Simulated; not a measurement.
**Hf_i (6-fold void) in HfO2 (P2_1/c): charge-transition levels and formation energies**

Aim: at which Fermi levels does Hf_i (6-fold void) in HfO2 (P2_1/c) change its charge? The model is a cell of 96 host atoms with 1 Hf put in.

Calculated with an electronic-structure code; place-levels on r2SCAN runs: charge-transition levels and formation energies with image-charge correction and potential alignment at the atomic sites; PAW set soft_1.

**1. Set-up**

The cell holds 97 atoms: 33 Hf and 64 O. Cell: a = 10.229 Å, b = 10.363 Å, c = 10.593 Å, α = 90.0°, β = 99.5°, γ = 90.0°. It derives from HfO2 (space group P2_1/c). Nearest the centre at fractional (0.460, 0.238, 0.001): Hf97 at 0.00 Å, O57 at 1.99 Å, Hf3 at 1.99 Å, O10 at 2.02 Å, O72 at 2.02 Å, O23 at 2.09 Å, O7 at 2.22 Å, Hf61 at 2.59 Å.

Known beforehand: the electronic dielectric constant, principal values (4.69, 5.07, 5.10), and the static one, principal values (14.94, 18.84, 20.97), from a response run on this crystal (DFPT, PBEsol) at that run's own cell.

The cell's shortest repeat is 10.2 Å.

**2. The runs of each charge state**

Levels follow from differences of total energies between charge states, each relaxed by itself.

Each atom starts 0.05 Å or so off its site in a random direction. Forces are taken at one point at (¼, ¼, ¼). The cell holds 1 electron fewer than the neutral one, with a uniform background that keeps it neutral on the whole. The electron count is odd, so at least one spin is unpaired; this run locks the moment at 1 μB.

The sampling was tested on the host first: at the k-points planned (1x1x1 shifted 0.25 0.25 0.25) its energy lies 0.000 eV an atom from the dense-mesh value, under the bound of 0.02 eV set for this test; that bounds the host's error, not the defect's.

One of the inputs; charge, spin and start change from state to state.

Input file qp1_M1.relax/input.yaml:

```yaml
crystal:
  lattice:
    - [5.1147261, 0.0, 0.00439019]
    - [0.0, 5.18131446, 0.0]
    - [-0.87521973, 0.0, 5.22383692]
  atoms:
    - { symbol: Hf, position: [0.27617736, 0.45817268, 0.70826145] }
    - { symbol: Hf, position: [0.72382264, 0.95817268, 0.79173855] }
    - { symbol: Hf, position: [0.72382264, 0.54182732, 0.29173855] }
    - { symbol: Hf, position: [0.27617736, 0.04182732, 0.20826145] }
    - { symbol: O, position: [0.44799702, 0.74237159, 0.97842199] }
    - { symbol: O, position: [0.55200298, 0.24237159, 0.52157801] }
    - { symbol: O, position: [0.55200298, 0.25762841, 0.02157801] }
    - { symbol: O, position: [0.44799702, 0.75762841, 0.47842199] }
    - { symbol: O, position: [0.06994267, 0.3334755, 0.34426316] }
    - { symbol: O, position: [0.93005733, 0.8334755, 0.15573684] }
    - { symbol: O, position: [0.93005733, 0.6665245, 0.65573684] }
    - { symbol: O, position: [0.06994267, 0.1665245, 0.84426316] }
  supercell: [2, 2, 2]
  defects:
    - { interstitial: { symbol: Hf, position: [0.460359, 0.238119, 0.001468] } }
total_charge: 1
basis:
  ecutwfc: 500
  xc_grid: 2
hamiltonian:
  xc: r2scan
  pseudopotentials: { kind: paw, paw: { folder: soft_1 } }
kpoints:
  mp_grid: { grid: [1, 1, 1], shift: [0.25, 0.25, 0.25] }
magnetization:
  spin_polarized: true
  initial_magnetization: 1
  spin_locking: { lock_magnetization: hard }
scf:
  occupations: { method: fixed }
  max_iter: 80
output:
  forces: true
  charged_corrections:
    epsilon: [[5.04, 0.0, 0.14], [0.0, 5.07, 0.0], [0.14, 0.0, 4.75]]
    static_epsilon: [[20.65, 0.0, 1.35], [0.0, 18.84, 0.0], [1.35, 0.0, 15.26]]
relax:
  f_tol: 0.02
  max_steps: 80
  random_displacement: { amplitude: 0.05, seed: 6161 }
checkpoint:
  write: "../qp1_M1.relax.run"
  compress: false
  write_wavefunctions: true
  write_every: 100000
```

Started as:

```console
$ dft run input.yaml --threads 5 --pin off --max-ram 37683MiB --backend cuda --events-out ev --progress --plain --runs-dir out
```

Defect states can disperse in a cell of this size, so the energy is taken again at a 2×2×2 shifted mesh, on the relaxed structure.

The run of this state that the levels use, under r2SCAN:

Input file qp1_M1.point/input.yaml:

```yaml
crystal:
  checkpoint: "../qp1_M1.relax.run"
  host: checkpoint
total_charge: 1
basis:
  ecutwfc: 500
  xc_grid: 2
hamiltonian:
  xc: r2scan
  pseudopotentials: { kind: paw, paw: { folder: soft_1 } }
kpoints:
  mp_grid: { grid: [2, 2, 2], shift: [0.5, 0.5, 0.5] }
magnetization:
  spin_polarized: true
  initial_magnetization: 1
  spin_locking: { lock_magnetization: hard }
scf:
  occupations: { method: fermi_dirac, width: 0.01 }
  max_iter: 80
output:
  forces: true
  eigenvalues: true
  charged_corrections:
    epsilon: [[5.04, 0.0, 0.14], [0.0, 5.07, 0.0], [0.14, 0.0, 4.75]]
    static_epsilon: [[20.65, 0.0, 1.35], [0.0, 18.84, 0.0], [1.35, 0.0, 15.26]]
    defect_position: [0.460359, 0.238119, 0.001468]
  eigenstates: { localisation: true }
  populations: true
  efg: {}
checkpoint:
  read: "../qp1_M1.relax.run"
  write: "../qp1_M1.point.run"
  compress: false
  write_wavefunctions: false
  write_every: 100000
```

Relaxations under r2SCAN at one point at (¼, ¼, ¼); times on 1 × NVIDIA H100 80GB HBM3 with 5 threads of AMD EPYC 7R13 (Zen 3), shared host:

```
charge  moment (μB)  occupations    outcome  steps  largest displacement against the far atoms (Å)  time
     0            0        fixed  converged     10                                            0.42  21 s
    +1            1        fixed  converged     14                                            0.43  42 s
    +2            0        fixed  converged      8                                            0.43  19 s
    +3            1        fixed  converged      8                                            0.47  28 s
    +4            0        fixed  converged      8                                            0.53  17 s
```

Single points under r2SCAN at a 2×2×2 shifted mesh; times on 1 × NVIDIA H100 80GB HBM3 with 5 threads of AMD EPYC 7R13 (Zen 3), shared host:

```
charge  moment (μB)  occupations    outcome  time
     0            0  fermi-dirac  converged  17 s
    +1            1  fermi-dirac  converged  44 s
    +2            0  fermi-dirac  converged  16 s
    +3            1  fermi-dirac  converged  43 s
    +4            0  fermi-dirac  converged  16 s
```

Distances (Å) from Hf97 to the nearest atoms after relaxation with r2SCAN:

```
charge  moment (μB)      1.      2.      3.      4.      5.      6.
     0            0  O 2.13  O 2.13  O 2.16  O 2.16  O 2.47  O 2.50
    +1            1  O 2.11  O 2.15  O 2.16  O 2.17  O 2.24  O 2.34
    +2            0  O 2.02  O 2.02  O 2.11  O 2.11  O 2.45  O 2.45
    +3            1  O 2.03  O 2.04  O 2.09  O 2.11  O 2.15  O 2.32
    +4            0  O 1.97  O 1.99  O 2.06  O 2.08  O 2.13  O 2.28
```

**3. place-levels, r2SCAN**

A charged cell interacts with its images and the background, and its potential has another zero than the host's. place-levels removes the first by a point-charge model, screened by the static dielectric constant since the ions have relaxed around the charge, and the second by comparing potentials at atoms far from the defect.

The host is a run of the defect-free crystal in the same cutoffs, grids and k-points, so that basis and sampling errors cancel in part in the differences. Its band edges come from a run of the primitive cell that searches the zone for them. The host is run in a cell of 24 atoms on a matching mesh. Chemical potentials are energies per atom of Hf (hcp), run with the same functional and cutoff.

Input file levels.point.yaml:

```yaml
host:
  run: host.point.run
  levels_from: { run: edges.point.run }
states: [q0.point.run, qp1_M1.point.run, qp2.point.run, qp3_M1.point.run, qp4.point.run]
geometry_from:
  q0.point.run: q0.relax.run
  qp1_M1.point.run: qp1_M1.relax.run
  qp2.point.run: qp2.relax.run
  qp3_M1.point.run: qp3_M1.relax.run
  qp4.point.run: qp4.relax.run
  host.point.run: host.relax.run
chemical_potentials:
  Hf:
    energy: -15733.791958
    dataset: "<sha256 of the dataset>"
epsilon:
  - [5.04, 0.0, 0.14]
  - [0.0, 5.07, 0.0]
  - [0.14, 0.0, 4.75]
static_epsilon:
  - [20.65, 0.0, 1.35]
  - [0.0, 18.84, 0.0]
  - [1.35, 0.0, 15.26]
vertical:
  - { from: qp1_M1.point.run, to: qp1_M1.point_neutral.run }
  - { from: qp2.point.run, to: qp2.point_neutral.run }
  - { from: qp3_M1.point.run, to: qp3_M1.point_neutral.run }
  - { from: qp4.point.run, to: qp4.point_neutral.run }
```

Started as:

```console
$ dft place-levels levels.point.yaml -- --threads 5 --pin off --max-ram 37683MiB
```

Numbers of over 12 decimals in the logs are rounded to 6 here.

What it wrote:

```text
[... repeated set-up lines and file paths are left out, and long positions are rounded to six places ...]
(+4/+3) 2.595 eV above the valence edge, 2.001 eV under the conduction edge
(+3/+2) 3.275 eV above the valence edge, 1.321 eV under the conduction edge
(+2/+1) 3.488 eV above the valence edge, 1.107 eV under the conduction edge
(+1/0) 3.951 eV above the valence edge, 0.645 eV under the conduction edge
formation energy of charge +4: -7.710 eV with the Fermi level at the valence edge
formation energy of charge +3: -5.115 eV with the Fermi level at the valence edge
formation energy of charge +2: -1.841 eV with the Fermi level at the valence edge
formation energy of charge +1: +1.648 eV with the Fermi level at the valence edge
formation energy of charge 0: +5.598 eV with the Fermi level at the valence edge
vertical +1 to 0: no energy, since no alignment is typed
  the change from vertical[0].from (qp1_M1.point.run) to vertical[0].to (qp1_M1.point_neutral.run): by its spins about the atoms it stands at 0.522 0.223 0.944, with an rms radius of about 2.7 Å (1.9 1.3 1.4 Å across the planes of the cell's vectors); [...]
vertical +2 to 0: no energy, since no alignment is typed
  the change from vertical[1].from (qp2.point.run) to vertical[1].to (qp2.point_neutral.run): by its potential at epsilon [[5.04, 0, 0.14], [0, 5.07, 0], [0.14, 0, 4.75]] it stands at 0.500 0.250 0.000, with an rms radius of about 4.5 Å (2.8 2.5 2.4 Å across [...]
vertical +3 to 0: no energy, since no alignment is typed
  the change from vertical[2].from (qp3_M1.point.run) to vertical[2].to (qp3_M1.point_neutral.run): by its spins about the atoms it stands at 0.392 0.256 0.056, with an rms radius of about 2.5 Å (1.3 1.3 1.7 Å across the planes of the cell's vectors); [...]
vertical +4 to 0: no energy, since no alignment is typed
  the change from vertical[3].from (qp4.point.run) to vertical[3].to (qp4.point_neutral.run): by its potential at epsilon [[5.04, 0, 0.14], [0, 5.07, 0], [0.14, 0, 4.75]] it stands at 0.414 0.232 0.016, with an rms radius of about 4.3 Å (2.5 2.5 2.6 Å across [...]
  edges by r2scan of host.levels_from (edges.point.run), its mesh sampled to repeats of 30.69 Å (the valence edge +0.092 eV and the conduction edge -0.106 eV from those of the host's own run), gap 4.596 eV; the host is sampled to repeats of 26.92 Å
  the defect's cells are sampled to repeats of 26.92 Å, like sampling
  charge +4: -555860.9559 eV with its correction of +3.031 eV, at epsilon [[20.65, 0, 1.35], [0, 18.84, 0], [1.35, 0, 15.26]], aligned at sites: +0.3238 eV, mean over 51 atomic sites at or beyond 5.11 Å from the defect at [0.4604, 0.2381, 0.0015], with [...]
  charge +3: -555845.7673 eV with its correction of +1.997 eV, at epsilon [[20.65, 0, 1.35], [0, 18.84, 0], [1.35, 0, 15.26]], aligned at sites: +0.3400 eV, mean over 51 atomic sites at or beyond 5.11 Å from the defect at [0.4604, 0.2381, 0.0015], with [...]
  charge +2: -555829.8989 eV with its correction of +1.191 eV, at epsilon [[20.65, 0, 1.35], [0, 18.84, 0], [1.35, 0, 15.26]], aligned at sites: +0.3786 eV, mean over 51 atomic sites at or beyond 5.11 Å from the defect at [0.4604, 0.2381, 0.0015], with [...]
  charge +1: -555813.8167 eV with its correction of +0.484 eV, at epsilon [[20.65, 0, 1.35], [0, 18.84, 0], [1.35, 0, 15.26]], aligned at sites: +0.3756 eV, mean over 51 atomic sites at or beyond 5.11 Å from the defect at [0.4604, 0.2381, 0.0015], with [...]
  charge 0: +0.000 eV for its dipole among its images, +0.000 omitted
  of states[4] (qp4.point.run): it parts from the run at its places by a charge that spreads by about 2.6 Å along one vector (1.8 Å or more is wide), by its potential at epsilon [[5.04, 0, 0.14], [0, 5.07, 0], [0.14, 0, 4.75]], taken for that of held ions [...]
  of states[3] (qp3_M1.point.run): it parts from the run that its charge is read beside by 3 carriers, of which the mean alone is read, by the spins about the atoms: that is narrow, but one of them can be a band state's beside narrower ones, where a level is [...]
  of states[2] (qp2.point.run): it parts from the run at its places by a charge that spreads by about 2.8 Å along one vector (1.7 Å or more is wide), by its potential at epsilon [[5.04, 0, 0.14], [0, 5.07, 0], [0.14, 0, 4.75]], taken for that of held ions [...]
  of states[1] (qp1_M1.point.run): it parts from the run at its places by a charge that spreads by about 1.9 Å along one vector (1.7 Å or more is wide), by the spins about the atoms, where the cell does not tell a trapped carrier from a band state. [...]
  of vertical[0].from (qp1_M1.point.run): stability_check_not_made; [...]
  of vertical[1].from (qp2.point.run): its displacements don't fall off away from the defect: farther atoms stand 0.034 Å off the host's places. [...]
  vertical[1].to (qp2.point_neutral.run): levels filled in part (TS 0.008 eV): its energy is of no whole electron's
  of vertical[1].to (qp2.point_neutral.run): its displacements don't fall off away from the defect: farther atoms stand 0.034 Å off the host's places. [...]
  of vertical[2].from (qp3_M1.point.run): stability_check_not_made; [...]
  vertical[2].to (qp3_M1.point_neutral.run): levels filled in part (TS 0.002 eV): its energy is of no whole electron's
  of vertical[3].from (qp4.point.run): it parts from the run at its places by a charge that spreads by about 2.6 Å along one vector (1.8 Å or more is wide), by its potential at epsilon [[5.04, 0, 0.14], [0, 5.07, 0], [0.14, 0, 4.75]], taken for that of held [...]
  vertical[3].to (qp4.point_neutral.run): levels filled in part (TS 0.009 eV): its energy is of no whole electron's
```

Wall time 0.67 s (5 threads of AMD EPYC 7R13 (Zen 3), shared host).

(Continued in part 2 of 2.)

[Logs are printed without paths, hosts, clocks, repeated set-up lines and the standing remarks that a program may print on its own settings, such as how far it seeks lower states.]

[Hosts, paths, dates, database ids (printed as entryN), source tags and the programs' standing remarks are cut or masked in the printed files.]

[Where a table of states has a column of steps, it counts the stored structures, which are thinned; the runs took as many ionic steps or more.]

[A defect's name tells the site on which it was built; relaxed atoms can leave that site.]

[For some hosts the program warned that the k-mesh of the response run may be too coarse for force constants and the static dielectric constant; such warnings are not shown here.]
